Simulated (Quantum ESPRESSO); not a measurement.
# AlN (Fm-3m): interpolated phonons against the q mesh, part 4 of 4

Aim: what coarser q meshes make of the phonon bands of AlN (Fm-3m).

Quantum ESPRESSO 7.5; DFT LDA, scalar-relativistic, plane waves, GBRV ultrasoft pseudopotentials.

So far, highest frequency (cm⁻¹): 891 in steps 7, 13 and 18. The relaxed cell has a = 4.018 Å (conventional setting).

## Step 19: Density of states, q mesh 2×2×2

Sums over the zone need many more wavevectors than were solved, so the interpolation is sampled on a dense mesh.

Input file matdyn.in:

```
&INPUT
  asr    = 'crystal'
  flfrc  = 'x.fc'
  dos    = .true.
  fldos  = 'x.dos'
  nk1    = 19
  nk2    = 19
  nk3    = 19
  deltaE = 1.0
/
```

Started as:

```bash
$ matdyn.x -in matdyn.in > matdyn.out
```

Numbers of over 12 decimals in the logs are rounded to 6 here.

Log:

```text
[banner, memory and clock lines left out]
Program MATDYN v.7.5

 mass for atomic type   1 not given; uses mass from file x.fc
 mass for atomic type   2 not given; uses mass from file x.fc
 Norm of the difference between old and new effective charges:    4.16e-17

 Norm of the difference between old and new force-constants:   3.91124e-05
```

Run time: 15 s. Hardware: 1 thread of Intel Xeon 6975P-C (Granite Rapids), shared host.

The phonon density of states has structure finer than the step of the table below, so its rows give means over 20 cm⁻¹, whole bins alone (the curve runs from 0 to 890 cm⁻¹). Peaks (cm⁻¹: height): total 305.0: 0.0275, 485.0: 0.0256, 550.0: 0.0275, 725.0: 0.00898; Al 305.0: 0.0258, 485.0: 0.0118, 550.0: 0.0108; N 490.0: 0.0139, 550.0: 0.0167, 725.0: 0.00852.

Tetrahedra. The phonon density of states by wavenumber; means over each step; values in 1/cm⁻¹/cell:

| wavenumber (cm⁻¹) | total | Al | N |
| --- | --- | --- | --- |
| 20 | 6.3e-6 | 3.8e-6 | 0 |
| 40 | 2.2e-5 | 1.4e-5 | 8.7e-6 |
| 60 | 9.0e-5 | 6.1e-5 | 2.9e-5 |
| 80 | 1.7e-4 | 1.2e-4 | 5.9e-5 |
| 100 | 3.1e-4 | 2.1e-4 | 1.0e-4 |
| 120 | 4.7e-4 | 3.2e-4 | 1.5e-4 |
| 140 | 6.7e-4 | 4.6e-4 | 2.1e-4 |
| 160 | 9.6e-4 | 6.7e-4 | 2.9e-4 |
| 180 | 0.00128 | 9.2e-4 | 3.7e-4 |
| 200 | 0.00177 | 0.00129 | 4.7e-4 |
| 220 | 0.00237 | 0.00179 | 5.8e-4 |
| 240 | 0.00336 | 0.00265 | 7.1e-4 |
| 260 | 0.00504 | 0.00420 | 8.4e-4 |
| 280 | 0.00906 | 0.00808 | 9.8e-4 |
| 300 | 0.0196 | 0.0181 | 0.00143 |
| 320 | 0.0167 | 0.0153 | 0.00143 |
| 340 | 0.0124 | 0.0113 | 0.00110 |
| 360 | 0.00915 | 0.00832 | 8.3e-4 |
| 380 | 0.00776 | 0.00703 | 7.2e-4 |
| 400 | 0.00679 | 0.00613 | 6.7e-4 |
| 420 | 0.00598 | 0.00528 | 6.9e-4 |
| 440 | 0.00417 | 0.00281 | 0.00136 |
| 460 | 0.0131 | 0.00334 | 0.00972 |
| 480 | 0.0231 | 0.00989 | 0.0132 |
| 500 | 0.0207 | 0.00718 | 0.0135 |
| 520 | 0.0154 | 0.00467 | 0.0107 |
| 540 | 0.0175 | 0.00628 | 0.0112 |
| 560 | 0.0200 | 0.00608 | 0.0139 |
| 580 | 0.0113 | 0.00339 | 0.00788 |
| 600 | 0.0106 | 0.00340 | 0.00721 |
| 620 | 0.00689 | 0.00196 | 0.00494 |
| 640 | 0.00244 | 0.00124 | 0.00120 |
| 660 | 0.00276 | 7.6e-4 | 0.00199 |
| 680 | 0.00529 | 2.1e-4 | 0.00508 |
| 700 | 0.00707 | 1.6e-4 | 0.00691 |
| 720 | 0.00836 | 3.8e-4 | 0.00797 |
| 740 | 0.00616 | 6.4e-4 | 0.00552 |
| 760 | 0.00539 | 8.5e-4 | 0.00454 |
| 780 | 0.00418 | 9.2e-4 | 0.00325 |
| 800 | 0.00347 | 9.2e-4 | 0.00255 |
| 820 | 0.00294 | 8.7e-4 | 0.00207 |
| 840 | 0.00244 | 7.7e-4 | 0.00167 |
| 860 | 0.00187 | 6.2e-4 | 0.00126 |
| 880 | 9.9e-4 | 3.3e-4 | 6.6e-4 |

## Step 20: Side by side: q mesh 4x4x4 and q mesh 2x2x2

Worked out from the results:

```
root-mean-square difference on the path : 14.1 cm⁻¹
largest difference on the path          : 44 cm⁻¹
```

The two runs side by side. Further quantities:

```
                 quantity  q mesh 4x4x4  q mesh 2x2x2
CPU time (s, shared host)           380            73
```

## Step 21: Phonons on a q mesh, q mesh 3×3×3

Linear response treats each wavevector in the unit cell, with no supercell; the 3×3×3 mesh fixes the range of the force constants to be had.

It starts from a fresh copy of the ground state of step 4.

Input file ph.in:

```
phonons
&INPUTPH
  prefix = 'x'
  outdir = './tmp'
  fildyn = 'x.dyn'
  tr2_ph = 1.0d-18
  epsil  = .true.
  ldisp  = .true.
  nq1    = 3
  nq2    = 3
  nq3    = 3
/
```

Started as:

```bash
$ OMP_NUM_THREADS=1 mpirun -n 2 ph.x -nk 2 -in ph.in > ph.out
```

Log:

```text
[banners, grids, parts of the stress and lines that vanish by symmetry left out]
[banner, memory and clock lines left out]
Program PHONON v.7.5

[...]
Exchange-correlation= PZ
                           (   1   1   0   0   0   0   0)
[...]
(   4 q-points):
[...]
kinetic-energy cut-off    =      45.0000  Ry
     charge density cut-off    =     270.0000  Ry
     convergence threshold     =      1.0E-18
[...]
Exchange-correlation= PZ
                           (   1   1   0   0   0   0   0)
[...]
q = (   0.0000000   0.0000000   0.0000000 )
     49 Sym.Ops. (with q -> -q+G )
     G cutoff =  197.1045  (   8099 G-vectors)     FFT grid: ( 30, 30, 30)
     G cutoff =  131.4030  (   4477 G-vectors)  smooth grid: ( 24, 24, 24)
     number of k points=    29
[...]
Mode symmetry, O_h (m-3m)  point group:
[...]
Dielectric constant
[...]
End of electric fields calculation
[...]
Convergence has been achieved
[...]
Convergence has been achieved
     Representation #   5 mode #   5
[...]
End of self-consistent calculation
     Convergence has been achieved
     Representation #   6 mode #   6
[...]
End of self-consistent calculation
     Convergence has been achieved
[...]
q = (    0.471404521  -0.000000000   0.471404521 )
[...]
freq (    1) =       9.738018 [THz] =     324.825305 [cm-1]
     freq (    2) =      12.919309 [THz] =     430.941766 [cm-1]
     freq (    3) =      14.890073 [THz] =     496.679389 [cm-1]
     freq (    4) =      15.610273 [THz] =     520.702659 [cm-1]
     freq (    5) =      20.310046 [THz] =     677.470204 [cm-1]
     freq (    6) =      20.890678 [THz] =     696.838024 [cm-1]
[...]
Mode symmetry, C_2v (mm2)  point group:
     freq (   1-   1) =        324.8  [cm-1]   --> B_1  D_3  S_3
     freq (   2-   2) =        430.9  [cm-1]   --> B_2  D_4  S_4
     freq (   3-   3) =        496.7  [cm-1]   --> A_1  D_1  S_1
     freq (   4-   4) =        520.7  [cm-1]   --> B_1  D_3  S_3
     freq (   5-   5) =        677.5  [cm-1]   --> B_2  D_4  S_4
     freq (   6-   6) =        696.8  [cm-1]   --> A_1  D_1  S_1
```

Run time: 93 s. Hardware: 2 MPI ranks.

Read from the output:

```
lowest mode on the q mesh (acoustic ones at the zone centre apart) : 267.1 cm⁻¹
```

Frequencies (cm⁻¹) at each irreducible wavevector; negative means imaginary. Frequencies by wavevector:

| q (fractions) | star | mode 1 | mode 2 | mode 3 | mode 4 | mode 5 | mode 6 |
| --- | --- | --- | --- | --- | --- | --- | --- |
| 0 0 0 | 1 | -6.42 | -6.42 | -6.42 | 476.5 | 476.5 | 476.5 |
| 0 0 0.3333 | 8 | 267.1 | 267.1 | 469.2 | 469.2 | 547.6 | 829.7 |
| 0 0.3333 0.3333 | 6 | 308.6 | 308.6 | 457.4 | 557.8 | 557.8 | 745.3 |
| 0 0.3333 -0.3333 | 12 | 324.8 | 430.9 | 496.7 | 520.7 | 677.5 | 696.8 |

## Step 22: Force constants in real space, q mesh 3×3×3

The dynamical matrices of the mesh are Fourier-transformed to force constants in real space, after the long-range dipole part is taken out.

Input file q2r.in:

```
&INPUT
  fildyn = 'x.dyn'
  zasr   = 'crystal'
  flfrc  = 'x.fc'
/
```

Started as:

```bash
$ q2r.x < q2r.in > q2r.out
```

Log:

```text
[banners, grids, parts of the stress and lines that vanish by symmetry left out]
[banner, memory and clock lines left out]
Program Q2R v.7.5

  reading grid info from file x.dyn0

  reading force constants from file x.dyn1
 macroscopic fields = T
   5.10884  -0.00000  -0.00000
  -0.00000   5.10884   0.00000
[...]
na=            1
[...]
na=            2
[...]
0.00000  -2.97292  -0.00000
  -0.00000   0.00000  -2.97292
  Norm of the difference between old and new effective charges:    0.015774
  alpha Ewald:   0.730017
  nqs=            1
 q=   0.00000000  0.00000000  0.00000000
  reading force constants from file x.dyn2
  alpha Ewald:   0.730017
  nqs=            8
 q=  -0.23570226  0.23570226 -0.23570226
[...]
reading force constants from file x.dyn3
  alpha Ewald:   0.730017
  nqs=            6
[...]
reading force constants from file x.dyn4
  alpha Ewald:   0.730017
  nqs=           12
[...]
q=   0.00000000  0.47140452 -0.47140452
 q=  -0.00000000 -0.47140452 -0.47140452

      q-space grid ok, #points =   27

      fft-check success (sum of imaginary terms < 10^-12)
```

Wall time 0.8 s (1 thread).

## Step 23: Dispersion, q mesh 3×3×3

From the force constants any wavevector is cheap; points of the mesh come back as solved, but for the sum rule and, in polar crystals, the LO-TO term at Γ; the rest is interpolation.

Input file matdyn.in:

```
&INPUT
  asr              = 'crystal'
  flfrc            = 'x.fc'
  flfrq            = 'x.freq'
  flvec            = 'x.modes'
  q_in_band_form   = .true.
  q_in_cryst_coord = .true.
/
8
  0.0000000   0.0000000   0.0000000  12  ! GAMMA
  0.0000000   0.5000000   0.5000000  12  ! X
  0.0000000   0.6250000   0.3750000   1  ! U
 -0.3750000   0.3750000  -0.0000000  12  ! K
  0.0000000   0.0000000   0.0000000  12  ! GAMMA
  0.0000000   0.5000000  -0.0000000  12  ! L
 -0.2500000   0.5000000   0.2500000  12  ! W
  0.0000000   0.5000000   0.5000000   1  ! X
```

Started as:

```bash
$ matdyn.x -in matdyn.in > matdyn.out
```

Log:

```text
[banner, memory and clock lines left out]
Program MATDYN v.7.5

 mass for atomic type   1 not given; uses mass from file x.fc
 mass for atomic type   2 not given; uses mass from file x.fc
 Norm of the difference between old and new effective charges:    4.16e-17

 Norm of the difference between old and new force-constants:   2.12901e-05
```

Wall time 0.77 s (1 thread).

Matdyn.x, sum rule crystal. Phonon branches along the path, in cm⁻¹:

```csv
point,branch 1,branch 2,branch 3,branch 4,branch 5,branch 6
Γ,0,0,0,476,476,891
halfway,269,269,407,527,527,777
X,316,316,434,599,599,759
halfway,321,356,435,586,620,747
U,327,435,442,552,666,712
jump to K,327,435,442,552,666,712
halfway,233,320,447,464,544,811
Γ,0,0,0,476,476,891
halfway,212,212,432,469,469,855
L,317,317,471,471,684,772
halfway,331,369,511,579,588,742
W,393,414,414,588,680,680
halfway,355,356,434,594,623,736
X,316,316,434,599,599,759
```

The phonon branches as a text plot (rows in cm⁻¹):

```
    873 |****                      **********
    835 |    *                   **          **
    798 |     *                **              **
    761 |      *********      *                  *****        ***
    724 |               **  **                        ***   **
    687 |                 **                     ***     ***
    650 |               **  *                   *   *  **   **
    613 |           ****     **                *     *        ***
    576 |        ***   ***     *                     ** ******
    538 |      **         ** ** **            *        *
    501 |  ****           ***  *  ***        *     ******
    464 |**      ***         ************************    *
    427 |       *   **********              *             *******
    390 |      *        *     *  *                     ******
    353 |     *        *       *  *        *         *****   **
    316 |    *   *************  *         *     *******        **
    278 |      **             ** * *          **
    241 |   * *                 *        *   *
    204 |    *                   **         *
    167 |  **                     ***   *  *
    130 |                          *      *
     93 | **                        ***  *
     56 | *                          ** *
     19 |*                             *
         Γ           X  U|K            Γ         L        W     X
```

## Step 24: Sums over the zone, q mesh 3×3×3

Sums over the zone need many more wavevectors than were solved, so the interpolation is sampled on a dense mesh.

Input file matdyn.in:

```
&INPUT
  asr    = 'crystal'
  flfrc  = 'x.fc'
  dos    = .true.
  fldos  = 'x.dos'
  nk1    = 19
  nk2    = 19
  nk3    = 19
  deltaE = 1.0
/
```

Started as:

```bash
$ matdyn.x -in matdyn.in > matdyn.out
```

Log:

```text
[banner, memory and clock lines left out]
Program MATDYN v.7.5

 mass for atomic type   1 not given; uses mass from file x.fc
 mass for atomic type   2 not given; uses mass from file x.fc
 Norm of the difference between old and new effective charges:    4.16e-17

 Norm of the difference between old and new force-constants:   2.12901e-05
```

The job ended after 15 s (1 thread).

Numbers from this step:

| Item | Value |
| --- | --- |
| zero-point energy per atom | 92.31 meV |
| heat capacity at 300 K | 15.89 J/(mol atoms K) |
| vibrational entropy at 300 K | 10.25 J/(mol atoms K) |

The phonon density of states has structure finer than the step of the table below, so its rows give means over 20 cm⁻¹, whole bins alone (the curve runs from 0 to 890 cm⁻¹). Peaks (cm⁻¹: height): total 325.0: 0.0312, 485.0: 0.0200, 545.0: 0.0191, 745.0: 0.0166; Al 325.0: 0.0300, 465.0: 0.00724; N 500.0: 0.0133, 545.0: 0.0131, 745.0: 0.0160.

Tetrahedra. The phonon density of states by wavenumber; means over each step; values in 1/cm⁻¹/cell:

```
wavenumber (cm⁻¹)    total       Al        N
               20   7.5e-6   3.8e-6   1.3e-6
               40   3.4e-5   2.0e-5   1.1e-5
               60   1.3e-4   9.1e-5   4.5e-5
               80   2.4e-4   1.6e-4   8.0e-5
              100   4.4e-4   3.0e-4   1.4e-4
              120   6.1e-4   4.2e-4   1.9e-4
              140   8.8e-4   6.1e-4   2.7e-4
              160  0.00116   8.2e-4   3.4e-4
              180  0.00155  0.00113   4.3e-4
              200  0.00200  0.00149   5.1e-4
              220  0.00262  0.00202   6.0e-4
              240  0.00342  0.00272   7.0e-4
              260  0.00464  0.00384   7.9e-4
              280  0.00660  0.00573   8.7e-4
              300   0.0107  0.00976   9.5e-4
              320   0.0247   0.0236  0.00113
              340   0.0162   0.0155   7.1e-4
              360   0.0103  0.00978   5.0e-4
              380  0.00839  0.00797   4.2e-4
              400  0.00738  0.00699   3.9e-4
              420  0.00397  0.00353   4.4e-4
              440  0.00565  0.00474   9.1e-4
              460   0.0136  0.00657  0.00705
              480   0.0198  0.00700   0.0128
              500   0.0191  0.00633   0.0128
              520   0.0144  0.00492  0.00950
              540   0.0174  0.00593   0.0115
              560   0.0154  0.00411   0.0113
              580   0.0109  0.00203  0.00888
              600  0.00959  0.00254  0.00705
              620  0.00753  0.00169  0.00584
              640  0.00591  0.00109  0.00482
              660  0.00420   6.6e-4  0.00355
              680   6.0e-4   1.1e-4   4.9e-4
              700  0.00274   7.5e-6  0.00274
              720  0.00719   6.3e-5  0.00713
              740   0.0130   4.0e-4   0.0126
              760  0.00905   8.1e-4  0.00824
              780  0.00597  0.00103  0.00493
              800  0.00408  0.00103  0.00306
              820  0.00313   9.3e-4  0.00220
              840  0.00237   7.7e-4  0.00160
              860  0.00164   5.5e-4  0.00109
              880   7.6e-4   2.6e-4   5.0e-4
```

## Step 25: The two compared: q mesh 4x4x4 and q mesh 3x3x3

Worked out from the results:

| Item | Value |
| --- | --- |
| root-mean-square difference on the path | 13.7 cm⁻¹ |
| largest difference on the path | 41.3 cm⁻¹ |

The two runs side by side. Further quantities:

| quantity | q mesh 4x4x4 | q mesh 3x3x3 |
| --- | --- | --- |
| CPU time (s, shared host) | 380 | 180 |

## Step 26: Results

```json
{
 "space group after relaxation": "Fm-3m",
 "volume per atom": "8.11 Å³",
 "gap on the k-mesh": "4.57 eV",
 "highest optical zone-centre mode (no LO-TO term)": "476.5 cm⁻¹",
 "highest mode moved by the LO-TO term": "891.1 cm⁻¹",
 "mean high-frequency dielectric constant": "5.11",
 "largest Born charge in size (third of the trace)": "2.97 e",
 "mean static dielectric constant": "17.9",
 "q mesh": "4×4×4",
 "lowest mode on the q mesh (acoustic ones at the zone centre apart)": "219.5 cm⁻¹",
 "zero-point energy per atom": "92.6 meV",
 "heat capacity at 300 K": "15.9 J/(mol atoms K)",
 "vibrational entropy at 300 K": "10.1 J/(mol atoms K)",
 "imaginary modes on the q mesh": "none"
}
```

**Reading.** On the path the q mesh 1x1x1 and the q mesh 4x4x4 part by 136.6 cm⁻¹ in the root mean square and 302 cm⁻¹ at most; the first costs 6 % of the second's CPU time. On the path the q mesh 2x2x2 and the q mesh 4x4x4 part by 14.1 cm⁻¹ in the root mean square and 44 cm⁻¹ at most; the first costs 19 % of the second's CPU time. On the path the q mesh 3x3x3 and the q mesh 4x4x4 part by 13.7 cm⁻¹ in the root mean square and 41 cm⁻¹ at most; the first costs 47 % of the second's CPU time. The two densest meshes still part, so the bands between solved points are not converged. Each mesh is exact only on its own points: even meshes hold the zone-boundary points at one half, odd ones interpolate them. AlN (Fm-3m) is dynamically stable on the 4×4×4 mesh; its spectrum reaches 891 cm⁻¹. At the LDA level the optical modes of AlN (Fm-3m) at the zone centre (no LO-TO term) lie at 477 cm⁻¹. Along the directions run, the highest mode that the macroscopic field moves lies at 891 cm⁻¹. Lattice motion raises the mean dielectric constant from 5.109 to 17.87. The Born charge of Al is 2.960 e against a formal charge of +3, close to the ionic value. The Lyddane-Sachs-Teller relation holds: (ωLO/ωTO)² is 3.50 and ε₀/ε∞ is 3.50. These are harmonic frequencies at zero temperature: anharmonic shifts and linewidths and thermal expansion are left out. The structure comes from a database and need not be the phase that is stable at ambient conditions.

[Host names and launcher messages were left out of these logs when they were recorded.]

[Logs are printed without paths, hosts, clocks, repeated set-up lines and the standing remarks that a program may print on its own settings, such as how far it seeks lower states.]

[Hosts, paths, dates, database ids (printed as entryN), source tags and the programs' standing remarks are cut or masked in the printed files.]
